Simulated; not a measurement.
## InAs (F-43m): energy less the reference against strain, fitted and tested on a withheld row

The database entry behind the starting cell differs from later determinations by our own check (about 0.4 % short), so it need not match the best structure at ambient conditions.

System: InAs (F-43m), 1 As and 1 In in the cell. From the study “InAs (F-43m): modes against biaxial strain in the (111) plane”.

Method: DFT r2SCAN, scalar-relativistic, plane waves, PAW; PAW set soft_1. Settings shared by all rows: cutoff 500 eV, Gaussian occupations, smearing width 0.01 eV. 1 further member of the series met a limit of time or did not converge and is missing. The PAW files were made for PBE; the program adapts parts of them to the functional of the run, but their partial waves stay those of PBE, an approximation that was not tested in this session. Only the zone centre was solved, so an instability at another wavevector cannot show here. The k mesh is shifted off Γ, so the gap on the mesh misses a band edge that lies there. The shift also lowers the symmetry that the program can use, which splits degenerate modes slightly; labels are left out.

Stress is positive in compression; energies are extrapolated to zero smearing, and E0 is that at rest; the edges not held and the atoms are relaxed in each cell; all runs use 12×12×12 k points and Gaussian smearing of 0.01 eV.

Results; the value marked ? is withheld:

```tsv
strain (%)	energy less the reference (meV/atom)
-3	20.75
-2	9.08
-1	2.24
0	0.00
1	2.11
2	8.29
3	?
4	31.83
```

Q: Fit the rows given and predict the energy less the reference at strain = 3 %.

**Law.** Counted from rest, the energy starts with the square of the strain, and a cubic term holds the first anharmonic part. In symbols, E = c2 x² + c3 x³, x in %, with energy less the reference in meV/atom.

**Fit.** Least squares on 6 rows gives c2 = 2.1706 and c3 = -0.045374.

```tsv
strain (%)	computed	fit	computed − fit
-3	20.75	20.760	-0.010
-2	9.08	9.045	0.035
-1	2.24	2.216	0.024
1	2.11	2.125	-0.015
2	8.29	8.319	-0.029
4	31.83	31.826	0.004
```

The cubic term is negative, so stretching costs less than compression of the same size.

**Prediction.** At strain = 3 % the law predicts 18.310 meV/atom. The computed value is 18.29 meV/atom, 0.020 below the prediction. The row lies between fitted rows, so this is an interpolation. The miss is about equal to the rms residual of the fit, 0.022.

Wall times in the study that this comes from, which may hold more runs than are used here (r2SCAN, InAs, 2 atoms, cutoff 500 eV), all on 4 threads of Arm Neoverse V2, shared host:

| run | k-mesh | runs | wall time |
| --- | --- | --- | --- |
| cell relaxation | 10×10×10 | 1 | 15 s |
| cell relaxation | 12×12×12 | 8 | 23 to 54 s each |
| DFPT phonons | 12×12×12 | 8 | 1.9 to 2.1 min each |

[Logs are printed without paths, hosts, clocks, repeated set-up lines and the standing remarks that a program may print on its own settings, such as how far it seeks lower states.]

[Hosts, paths, dates, database ids (printed as entryN), source tags and the programs' standing remarks are cut or masked in the printed files.]
